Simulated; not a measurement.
# TlSe (model structure): convergence and level of theory in optics

How far do the settings move the optical read-outs of TlSe (model structure)? The cell was made here by substitution or stacking, whether or not such a phase is known.

Main program and level: unnamed code; DFT, PBE, plane-wave PAW, default files, scalar-relativistic, independent-particle optical response without local fields.

## 1. The starting structure

The cell holds 4 atoms: 2 Tl and 2 Se. Its edges and angles: a = 4.089 Å, b = 4.089 Å, c = 34.524 Å, α = 90.0°, β = 90.0°, γ = 120.0°. All In replaced by Tl in a single layer of InSe. Vacuum lies along c. The height across the vacuum is the one that the program set for its solve, not the one typed.

Coordinates:

```cif
data_structure
_symmetry_space_group_name_H-M 'P 1'
_symmetry_Int_Tables_number 1
_cell_length_a 4.0890
_cell_length_b 4.0890
_cell_length_c 34.5240
_cell_angle_alpha 90.000
_cell_angle_beta 90.000
_cell_angle_gamma 120.000
_cell_volume 499.91
loop_
_atom_site_label
_atom_site_type_symbol
_atom_site_fract_x
_atom_site_fract_y
_atom_site_fract_z
_atom_site_occupancy
Tl1 Tl 0.00000 0.00000 0.34947 1
Tl2 Tl 0.00000 0.00000 0.26770 1
Se3 Se 0.33333 0.66667 0.38624 1
Se4 Se 0.33333 0.66667 0.23093 1
```

## 2. Relaxation

The structure was built or cut out here, so it is relaxed before any spectrum is computed.

This step: DFT, PBE, plane-wave PAW, default files, scalar-relativistic, relaxation.

Input file input.yaml:

```yaml
crystal:
  lattice:
    - [4.08903844, 0.0, 0.0]
    - [-2.04451922, 3.54121116, 0.0]
    - [0.0, 0.0, 21.30730456]
  atoms:
    - { symbol: Tl, position: [0.0, 0.0, 0.56624279] }
    - { symbol: Tl, position: [0.0, 0.0, 0.43375721] }
    - { symbol: Se, position: [0.33333333, 0.66666667, 0.62582535] }
    - { symbol: Se, position: [0.33333333, 0.66666667, 0.37417465] }
  periodic: [true, true, false]
kpoints:
  mp_grid: { grid: [8, 8, 1] }
scf:
  occupations: { method: fermi_dirac, width: 0.05 }
hamiltonian:
  xc: pbe
  pseudopotentials: { kind: paw }
output:
  forces: true
  stress: true
relax:
  f_tol: 0.02
  max_steps: 50
  cell: {}
```

Launch:

```console
$ dft run input.yaml --threads 4 --pin off --max-ram 8192MiB --backend cpu --events-out ev --progress --plain --runs-dir out
```

Numbers of over 12 decimals in the logs are rounded to 6 here.

Log:

```text
[...]
cell:  # Å, volume = 536.9274 Å³
    - [4.237717, 0, 0.0]
    - [-2.118858, 3.669970, 0.0]
    - [0.0, 0.0, 34.523996]
  atoms:
    - { symbol: Tl, position: [-1.8503717008154215e-17, 1.8503717008154225e-17, 0.350703] }
    - { symbol: Tl, position: [-1.8503717008154215e-17, 1.8503717008154225e-17, 0.266471] }
    - { symbol: Se, position: [0.333333, 0.666667, 0.387980] }
    - { symbol: Se, position: [0.333333, 0.666667, 0.229194] }
[key lines of the parts left out:]
SCF converged after 8 iterations
Free energy (F): -33827.155732 eV
Fermi energy:    -5.583553 eV
P = ½ c Tr σ = 0.0123 N/m
```

Run time: 13 s. Hardware: 4 threads of AMD EPYC 9R14 (Zen 4), shared host; peak memory 0.92 GiB; 50 s of CPU time.

With the open boundary the program solves in a cell lengthened to 34.5 Å along the normal; volumes below are of that cell.

Relaxation path:

| step | energy less that of the first step (eV) | largest force component (eV/Å) | volume (Å³) |
| --- | --- | --- | --- |
| 1 | 0.0000 | 0.6140 | 499.91 |
| 2 | -0.0725 | 0.4431 | 514.93 |
| 3 | -0.1233 | 0.0589 | 524.70 |
| 4 | -0.1291 | 0.0329 | 532.98 |
| 5 | -0.1299 | 0.0063 | 536.93 |
| 6* | -0.1315 | 0.0065 | 536.93 |

Relaxation steps marked * repeat the geometry before them on a plane-wave basis chosen anew for their cell, so energy and pressure can jump there.

The run keeps the 12 symmetry operations that it works with, so distortions that break them were not tested.

| cell as run | before | after | change |
| --- | --- | --- | --- |
| a (Å) | 4.089 | 4.238 | +3.6 % |
| b (Å) | 4.089 | 4.238 | +3.6 % |

The atoms that moved most (Å, along periodic axes as changes of fractional coordinates times the final cell, across vacuum about the mean position):

| atom | dx | dy | dz | length |
| --- | --- | --- | --- | --- |
| Se3 | 0.000 | 0.000 | 0.060 | 0.060 |
| Se4 | 0.000 | 0.000 | -0.060 | 0.060 |
| Tl2 | 0.000 | 0.000 | -0.043 | 0.043 |
| Tl1 | 0.000 | 0.000 | 0.043 | 0.043 |

The relaxed structure:

```cif
data_structure
_symmetry_space_group_name_H-M 'P 1'
_symmetry_Int_Tables_number 1
_cell_length_a 4.2377
_cell_length_b 4.2377
_cell_length_c 34.5240
_cell_angle_alpha 90.000
_cell_angle_beta 90.000
_cell_angle_gamma 120.000
_cell_volume 536.93
loop_
_atom_site_label
_atom_site_type_symbol
_atom_site_fract_x
_atom_site_fract_y
_atom_site_fract_z
_atom_site_occupancy
Tl1 Tl 0.00000 0.00000 0.35070 1
Tl2 Tl 0.00000 0.00000 0.26647 1
Se3 Se 0.33333 0.66667 0.38798 1
Se4 Se 0.33333 0.66667 0.22919 1
```

The relaxation ends with a largest force component of 0.0065 eV/Å.

## 3. Spectrum

With the density converged, the vertical transitions are summed over the zone.

This step: DFT, PBE, plane-wave PAW, default files, scalar-relativistic, independent-particle optical response without local fields.

Input file input.yaml:

```yaml
crystal:
  lattice:
    - [4.2377166815, 0.0, 0.0]
    - [-2.1188583408, 3.6699703002, 0.0]
    - [0.0, 0.0, 20.48]
  atoms:
    - { symbol: Tl, position: [0.0, 0.0, 0.5709971777] }
    - { symbol: Tl, position: [0.0, 0.0, 0.4290028223] }
    - { symbol: Se, position: [0.3333333333, 0.6666666667, 0.6338367221] }
    - { symbol: Se, position: [0.3333333333, 0.6666666667, 0.3661632779] }
kpoints:
  mp_grid: { grid: [7, 7, 1] }
scf:
  occupations: { method: fixed }
hamiltonian:
  xc: pbe
  pseudopotentials: { kind: paw }
output:
  optics:
    e_range: [0, 15]
    de: 0.05
    sigma: 0.1
    nscf_kmesh: { grid: [15, 15, 1] }
    bands: { spectra_wanted_up_to: 15 }
```

Log:

```text
[...]
Crystal: 4 atoms, lattice volume = 318.511 Å³
Basis set: ecut = 420 eV, 6195 PW (Γ)
Bands: 35, of which v1, the nominal top of the filled ones, is band 29 counted from 1 (28 counted from 0)
[...]
k-points: 8 of 49 (time reversal used)
[...]
SCF 1 converged in 10 iterations: F = -33827.154347 eV  dr2 = 3.71e-12
[...]
SCF converged after 10 iterations
Free energy (F): -33827.154347 eV
[...]
Fermi energy:    -1.010736 eV
[...]
(head of the table of spectra)
# eps_inf(xx yy zz) = 5.383127 5.383127 7.071551
# eps_inf_bands = all
# eps_inf_summed_bands(xx yy zz) = 5.329769 5.329769 7.018503
# eps_inf_completed(xx yy zz) = 5.383127 5.383127 7.071551
# k_sum = mesh_cells
# eps2_relative_error = 0.0011
# eps_inf_relative_error = 0.0038
# f_sum_n_eff(xx yy zz) = 27.409158 27.409158 27.441545 of n_electrons = 58.000000
# f_sum_n_eff_momentum_only(xx yy zz) = 21.301712 21.301712 21.297538
# n_bands = 96
# n_bands_set_by = photon_energy
# valid_up_to_ev = 21.062269
# evaluated_top_ev = 70.300000
# all_electron_strengths = true
# band_completion = completed
# lanczos_steps = 8
# wanted_up_to_ev = 15.000000
# change_inside_cells = 0.0016 (estimated)
```

It took 52 s on 4 threads; peak memory 1.7 GiB; 3.3 min of CPU time.

Numbers from this step:

```
static polarisability along x                         : 7.143 Å
onset (0.5 % absorbance, or the direct gap if higher) : 0.9109 eV
strongest absorbance peak                             : 3.869 eV
peak absorbance                                       : 23.86 %
least direct gap on the mesh                          : 0.5870 eV
bands summed                                          : 96
spectra valid up to                                   : 21.06 eV
program's estimate of the k-sum error in Im epsilon   : 0.11 %
electrons in the f-sum                                : 27.41
```

The absorbance of the free sheet, E ∥ x or y has structure finer than the step of the table below, so its rows give means over 0.5 eV, whole bins alone (the curve runs from 0 to 15 eV). Peaks (eV: height): 2.45: 17.8, 2.85: 17.4, 3.85: 23.7, 5.05: 16.3, 5.70: 19.9, 9.10: 9.92, 13.85: 5.30.

Table of absorbance of the free sheet, E ∥ x or y by photon energy; means over each step:

photon energy (eV), absorbance of the free sheet, E ∥ x or y (%) and a bar:
```
      0.5        0.0 
      1.0        1.6 ###
      1.5        2.8 #####
      2.0        3.6 ######
      2.5       14.0 ########################
      3.0       12.5 ######################
      3.5        7.6 #############
      4.0       17.4 ##############################
      4.5        9.9 #################
      5.0       15.2 ##########################
      5.5       14.6 #########################
      6.0       16.9 #############################
      6.5       13.4 #######################
      7.0        9.4 ################
      7.5        6.0 ##########
      8.0        5.4 #########
      8.5        5.4 #########
      9.0        8.4 ###############
      9.5        8.1 ##############
     10.0        6.4 ###########
     10.5        6.1 ##########
     11.0        5.5 #########
     11.5        5.0 #########
     12.0        4.6 ########
     12.5        2.8 #####
     13.0        2.7 #####
     13.5        4.0 #######
     14.0        4.0 #######
     14.5        3.5 ######
```

## 4. Open boundary along the normal

Images of the sheet along the normal can still act on each other, so their distance or their coupling is changed.

input.yaml, as its differences from that of step 3:

```diff
@@ -10,2 +10,3 @@
     - { symbol: Se, position: [0.3333333333, 0.6666666667, 0.3661632779] }
+  periodic: [true, true, false]
 kpoints:
```

Log:

```text
[...]
Crystal: 4 atoms, lattice volume = 540.658 Å³
Basis set: ecut = 420 eV, 10503 PW (Γ)
Bands: 35, of which v1, the nominal top of the filled ones, is band 29 counted from 1 (28 counted from 0)
[...]
k-points: 8 of 49 (time reversal used)
[...]
SCF 1 converged in 10 iterations: F = -33827.154383 eV  dr2 = 6.24e-12
[...]
SCF converged after 10 iterations
Free energy (F): -33827.154383 eV
[...]
Fermi energy:    -5.888806 eV
[...]
(head of the table of spectra)
# eps_inf(xx yy zz) = 3.582063 3.582063 4.576721
# eps_inf_bands = all
# eps_inf_summed_bands(xx yy zz) = 3.551766 3.551766 4.546615
# eps_inf_completed(xx yy zz) = 3.582063 3.582063 4.576721
# k_sum = mesh_cells
# eps2_relative_error = 0.0011
# eps_inf_relative_error = 0.0039
# f_sum_n_eff(xx yy zz) = 27.832674 27.832674 27.853816 of n_electrons = 58.000000
# f_sum_n_eff_momentum_only(xx yy zz) = 21.535757 21.535757 21.543196
# n_bands = 121
# n_bands_set_by = photon_energy
# valid_up_to_ev = 21.580141
# evaluated_top_ev = 71.150000
# all_electron_strengths = true
# band_completion = completed
# lanczos_steps = 7
# wanted_up_to_ev = 15.000000
# change_inside_cells = 0.0012 (estimated)
```

Elapsed: 2 min, on 4 threads; peak memory 2.1 GiB; 7.5 min of CPU time.

Read-outs, printed or worked out from the files:

* bands summed: 121
* spectra valid up to: 21.58 eV
* electrons in the f-sum: 27.83

The absorbance of the free sheet has structure finer than the step of the table below, so its rows give means over 0.5 eV, whole bins alone (the curve runs from 0 to 15 eV). Peaks (eV: height): base run 2.45: 17.8, 2.85: 17.4, 3.85: 23.7, 5.05: 16.3, 5.70: 19.9, 9.10: 9.92, 13.85: 5.30; open boundary along the normal 2.45: 17.8, 2.85: 17.4, 3.85: 23.7, 5.05: 16.3, 5.70: 19.9, 6.35: 17.0, 9.30: 10.5.

The runs together. The absorbance of the free sheet by photon energy; means over each step:

| photon energy (eV) | base run (%) | open boundary along the normal (%) |
| --- | --- | --- |
| 0.5 | 8.0e-5 | 8.0e-5 |
| 1.0 | 1.56 | 1.56 |
| 1.5 | 2.76 | 2.76 |
| 2.0 | 3.62 | 3.62 |
| 2.5 | 14.0 | 14.0 |
| 3.0 | 12.5 | 12.5 |
| 3.5 | 7.59 | 7.59 |
| 4.0 | 17.4 | 17.4 |
| 4.5 | 9.86 | 9.86 |
| 5.0 | 15.2 | 15.2 |
| 5.5 | 14.6 | 14.6 |
| 6.0 | 16.9 | 16.9 |
| 6.5 | 13.4 | 13.4 |
| 7.0 | 9.39 | 9.32 |
| 7.5 | 5.97 | 5.88 |
| 8.0 | 5.40 | 5.45 |
| 8.5 | 5.37 | 5.58 |
| 9.0 | 8.43 | 7.99 |
| 9.5 | 8.06 | 8.45 |
| 10.0 | 6.35 | 6.37 |
| 10.5 | 6.08 | 5.99 |
| 11.0 | 5.49 | 5.34 |
| 11.5 | 5.01 | 5.14 |
| 12.0 | 4.61 | 4.62 |
| 12.5 | 2.78 | 2.86 |
| 13.0 | 2.67 | 2.55 |
| 13.5 | 4.02 | 4.05 |
| 14.0 | 4.00 | 3.96 |
| 14.5 | 3.46 | 3.54 |

The static polarisability stays at 7.14 Å, the least direct gap stays at 0.587 eV, the onset stays at 0.911 eV and the strongest peak stays at 3.87 eV, at 2.3 times the base run's time.

## 5. A changed input

In this try the input is made faulty on purpose, to show what that does.

input.yaml, as its differences from that of step 4:

```diff
@@ -10,3 +10,2 @@
     - { symbol: Se, position: [0.3333333333, 0.6666666667, 0.3661632779] }
-  periodic: [true, true, false]
 kpoints:
@@ -15,2 +14,3 @@
   occupations: { method: fixed }
+  max_iter: 60
 hamiltonian:
@@ -23,3 +23,4 @@
     sigma: 0.1
-    nscf_kmesh: { grid: [15, 15, 1] }
+    nscf_kmesh: { grid: [1, 1, 1] }
     bands: { spectra_wanted_up_to: 15 }
+    kdotp_interpolation: "off"
```

Log:

```text
[...]
Crystal: 4 atoms, lattice volume = 318.511 Å³
Basis set: ecut = 420 eV, 6195 PW (Γ)
Bands: 35, of which v1, the nominal top of the filled ones, is band 29 counted from 1 (28 counted from 0)
Symmetry: 12 space group operations
[...]
k-points: 8 of 49 (time reversal used)
[...]
SCF iter   1: F=—  HF=-33827.157944 eV  |F-HF|=—  |Δ(HF+E_count)|=         —  Δρ=2.25e-3  dr2=1.81e-2  ethr=1.77e-3  ⟨swp⟩=5.1  Hψ=1034  notcnv=0  defer=32
[...]
SCF iter  10: F=-33827.154347 eV  HF=-33827.154347 eV  |F-HF|=1.46e-11  |Δ(HF+E_count)|=  2.91e-11  Δρ=3.31e-8  dr2=3.71e-12  ethr=1.00e-12  ⟨swp⟩=11.8  Hψ=1218  notcnv=0
SCF 1 converged in 10 iterations: F = -33827.154347 eV  dr2 = 3.71e-12
[...]
NSCF: frozen V_eff on 1 k-points
WARN: output.optics: on 5 of the rows wanted, those up to 15.000 eV, the energy-loss function is not bounded in the bands left out, and is left empty along some axis. In full: what the bands over the 96 summed would add to eps1, eps2 and the energy-loss function is held between a lower and an upper bound (13 Lanczos steps). eps1, eps2 and their loss function (loss_summed_bands) are given on every row as the summed ba [...]
SCF converged after 10 iterations
Free energy (F): -33827.154347 eV
[...]
Internal energy: -33827.154347 eV  (E = F + TS)
E sigma→0 (E₀):  -33827.154347 eV
Fermi energy:    -1.010736 eV
[...]
--- Band table (eV; the first three rows and the last of 8) ---
  k-point 0: bands = [... 25 lower, -1.5745, -1.4866, -1.4866, -1.0943, -0.5074, 1.1488, 3.7861, 3.7861, ... 2 higher]
  k-point 1: bands = [... 25 lower, -2.1483, -1.7736, -1.6594, -1.0107, 0.1313, 1.8383, 2.9749, 3.9436, ... 2 higher]
  k-point 2: bands = [... 25 lower, -2.5514, -2.1710, -2.0084, -1.2599, 0.3703, 1.5908, 3.3776, 3.5842, ... 2 higher]
  k-point 7: bands = [... 25 lower, -3.2721, -2.7473, -2.2327, -1.9680, 0.6096, 2.0349, 3.0551, 4.1757, ... 2 higher]
```

The job ended after 3.6 s (4 threads; peak memory 0.63 GiB; 11 s of CPU time).

The run finished. A setting was moved off its sound value on purpose, so it serves as a test and not as the result.

The fault put into the input: one k-point with the interpolation off (output.optics.kdotp_interpolation = "off" and output.optics.nscf_kmesh.grid = [1, 1, 1]).

The cure is to go back to the base run's input.

The static polarisability goes from 7.14 to 103 Å and the least direct gap stays at 0.587 eV, in 6.8 % of the base run's time.

The absorbance of the free sheet has structure finer than the step of the table below, so its rows give means over 0.5 eV, whole bins alone (the curve runs from 0 to 15 eV). Peaks (eV: height): sound run 2.45: 17.8, 2.85: 17.4, 3.85: 23.7, 5.05: 16.3, 5.70: 19.9, 9.10: 9.92, 13.85: 5.30; this run 1.00: 40.6, 2.70: 47.2, 4.90: 27.3, 5.35: 49.9, 6.55: 49.0, 9.85: 30.8, 10.35: 35.1.

The runs together. Table of absorbance of the free sheet by photon energy; means over each step:

| photon energy (eV) | sound run (%) | this run (%) |
| --- | --- | --- |
| 0.5 | 8.0e-5 | 0.0828 |
| 1.0 | 1.56 | 22.5 |
| 1.5 | 2.76 | 0.0172 |
| 2.0 | 3.62 | 0 |
| 2.5 | 14.0 | 15.2 |
| 3.0 | 12.5 | 9.65 |
| 3.5 | 7.59 | 0 |
| 4.0 | 17.4 | 0 |
| 4.5 | 9.86 | 0.497 |
| 5.0 | 15.2 | 13.4 |
| 5.5 | 14.6 | 21.7 |
| 6.0 | 16.9 | 0.415 |
| 6.5 | 13.4 | 27.6 |
| 7.0 | 9.39 | 1.04 |
| 7.5 | 5.97 | 0 |
| 8.0 | 5.40 | 0.00381 |
| 8.5 | 5.37 | 0.00493 |
| 9.0 | 8.43 | 0 |
| 9.5 | 8.06 | 2.40 |
| 10.0 | 6.35 | 13.7 |
| 10.5 | 6.08 | 16.1 |
| 11.0 | 5.49 | 2.86 |
| 11.5 | 5.01 | 11.4 |
| 12.0 | 4.61 | 9.88 |
| 12.5 | 2.78 | 0.322 |
| 13.0 | 2.67 | 4.29 |
| 13.5 | 4.02 | 0.517 |
| 14.0 | 4.00 | 7.02 |
| 14.5 | 3.46 | 2.17 |

## 6. Sum at the mesh points, 13×13×1

How good is the plain sum over mesh points?

input.yaml, as its differences from that of step 5:

```diff
@@ -14,3 +14,2 @@
   occupations: { method: fixed }
-  max_iter: 60
 hamiltonian:
@@ -23,4 +22,4 @@
     sigma: 0.1
-    nscf_kmesh: { grid: [1, 1, 1] }
+    nscf_kmesh: { grid: [13, 13, 1] }
+    kdotp_interpolation: "off"
     bands: { spectra_wanted_up_to: 15 }
-    kdotp_interpolation: "off"
```

Log:

```text
[...]
Crystal: 4 atoms, lattice volume = 318.511 Å³
Basis set: ecut = 420 eV, 6195 PW (Γ)
Bands: 35, of which v1, the nominal top of the filled ones, is band 29 counted from 1 (28 counted from 0)
[...]
k-points: 8 of 49 (time reversal used)
[...]
SCF 1 converged in 10 iterations: F = -33827.154347 eV  dr2 = 3.71e-12
[...]
SCF converged after 10 iterations
Free energy (F): -33827.154347 eV
[...]
Fermi energy:    -1.010736 eV
[...]
(head of the table of spectra)
# eps_inf(xx yy zz) = 5.431520 5.431520 7.072069
# eps_inf_bands = all
# eps_inf_summed_bands(xx yy zz) = 5.378155 5.378155 7.019014
# eps_inf_completed(xx yy zz) = 5.431520 5.431520 7.072069
# k_sum = mesh_points (output.optics.kdotp_interpolation: off)
# eps_inf_relative_error = 0.0087
# f_sum_n_eff(xx yy zz) = 27.417034 27.417034 27.434273 of n_electrons = 58.000000
# f_sum_n_eff_momentum_only(xx yy zz) = 21.313987 21.313987 21.295797
# n_bands = 96
# n_bands_set_by = photon_energy
# valid_up_to_ev = 21.116168
# evaluated_top_ev = 70.250000
# all_electron_strengths = true
# band_completion = completed
# lanczos_steps = 8
# wanted_up_to_ev = 15.000000
```

Run time: 19 s. Hardware: 4 threads; peak memory 1.1 GiB; 73 s of CPU time.

Numbers from this step:

* static polarisability along x: 7.222 Å
* bands summed: 96
* spectra valid up to: 21.12 eV
* electrons in the f-sum: 27.42

The sum runs over mesh points 0.13 Å⁻¹ apart with no interpolation, so peaks are partly noise of the mesh and static values carry its error.

The absorbance of the free sheet has structure finer than the step of the table below, so its rows give means over 0.5 eV, whole bins alone (the curve runs from 0 to 15 eV). Peaks (eV: height): base run 2.45: 17.8, 2.85: 17.4, 3.85: 23.7, 5.05: 16.3, 5.70: 19.9, 9.10: 9.92, 13.85: 5.30; sum at the mesh points, 13×13×1 2.85: 16.9, 3.80: 19.9, 4.10: 26.1, 4.95: 17.4, 5.80: 22.8, 9.10: 11.4, 10.35: 8.27.

The runs together. Absorbance of the free sheet against photon energy; means over each step:

| photon energy (eV) | base run (%) | sum at the mesh points, 13×13×1 (%) |
| --- | --- | --- |
| 0.5 | 8.0e-5 | 6.8e-4 |
| 1.0 | 1.56 | 1.32 |
| 1.5 | 2.76 | 2.90 |
| 2.0 | 3.62 | 3.73 |
| 2.5 | 14.0 | 14.2 |
| 3.0 | 12.5 | 12.3 |
| 3.5 | 7.59 | 8.65 |
| 4.0 | 17.4 | 17.9 |
| 4.5 | 9.86 | 7.65 |
| 5.0 | 15.2 | 15.2 |
| 5.5 | 14.6 | 14.4 |
| 6.0 | 16.9 | 17.5 |
| 6.5 | 13.4 | 13.3 |
| 7.0 | 9.39 | 9.61 |
| 7.5 | 5.97 | 5.80 |
| 8.0 | 5.40 | 4.97 |
| 8.5 | 5.37 | 5.64 |
| 9.0 | 8.43 | 8.45 |
| 9.5 | 8.06 | 8.05 |
| 10.0 | 6.35 | 6.07 |
| 10.5 | 6.08 | 6.31 |
| 11.0 | 5.49 | 5.44 |
| 11.5 | 5.01 | 4.99 |
| 12.0 | 4.61 | 4.47 |
| 12.5 | 2.78 | 2.95 |
| 13.0 | 2.67 | 2.57 |
| 13.5 | 4.02 | 4.04 |
| 14.0 | 4.00 | 4.13 |
| 14.5 | 3.46 | 3.35 |

The static polarisability goes from 7.14 to 7.22 Å and the least direct gap stays at 0.587 eV, in 37 % of the base run's time.

(Continued in part 2 of 2.)

[Logs are printed without paths, hosts, clocks, repeated set-up lines and the standing remarks that a program may print on its own settings, such as how far it seeks lower states.]

[Hosts, paths, dates, database ids (printed as entryN), source tags and the programs' standing remarks are cut or masked in the printed files.]
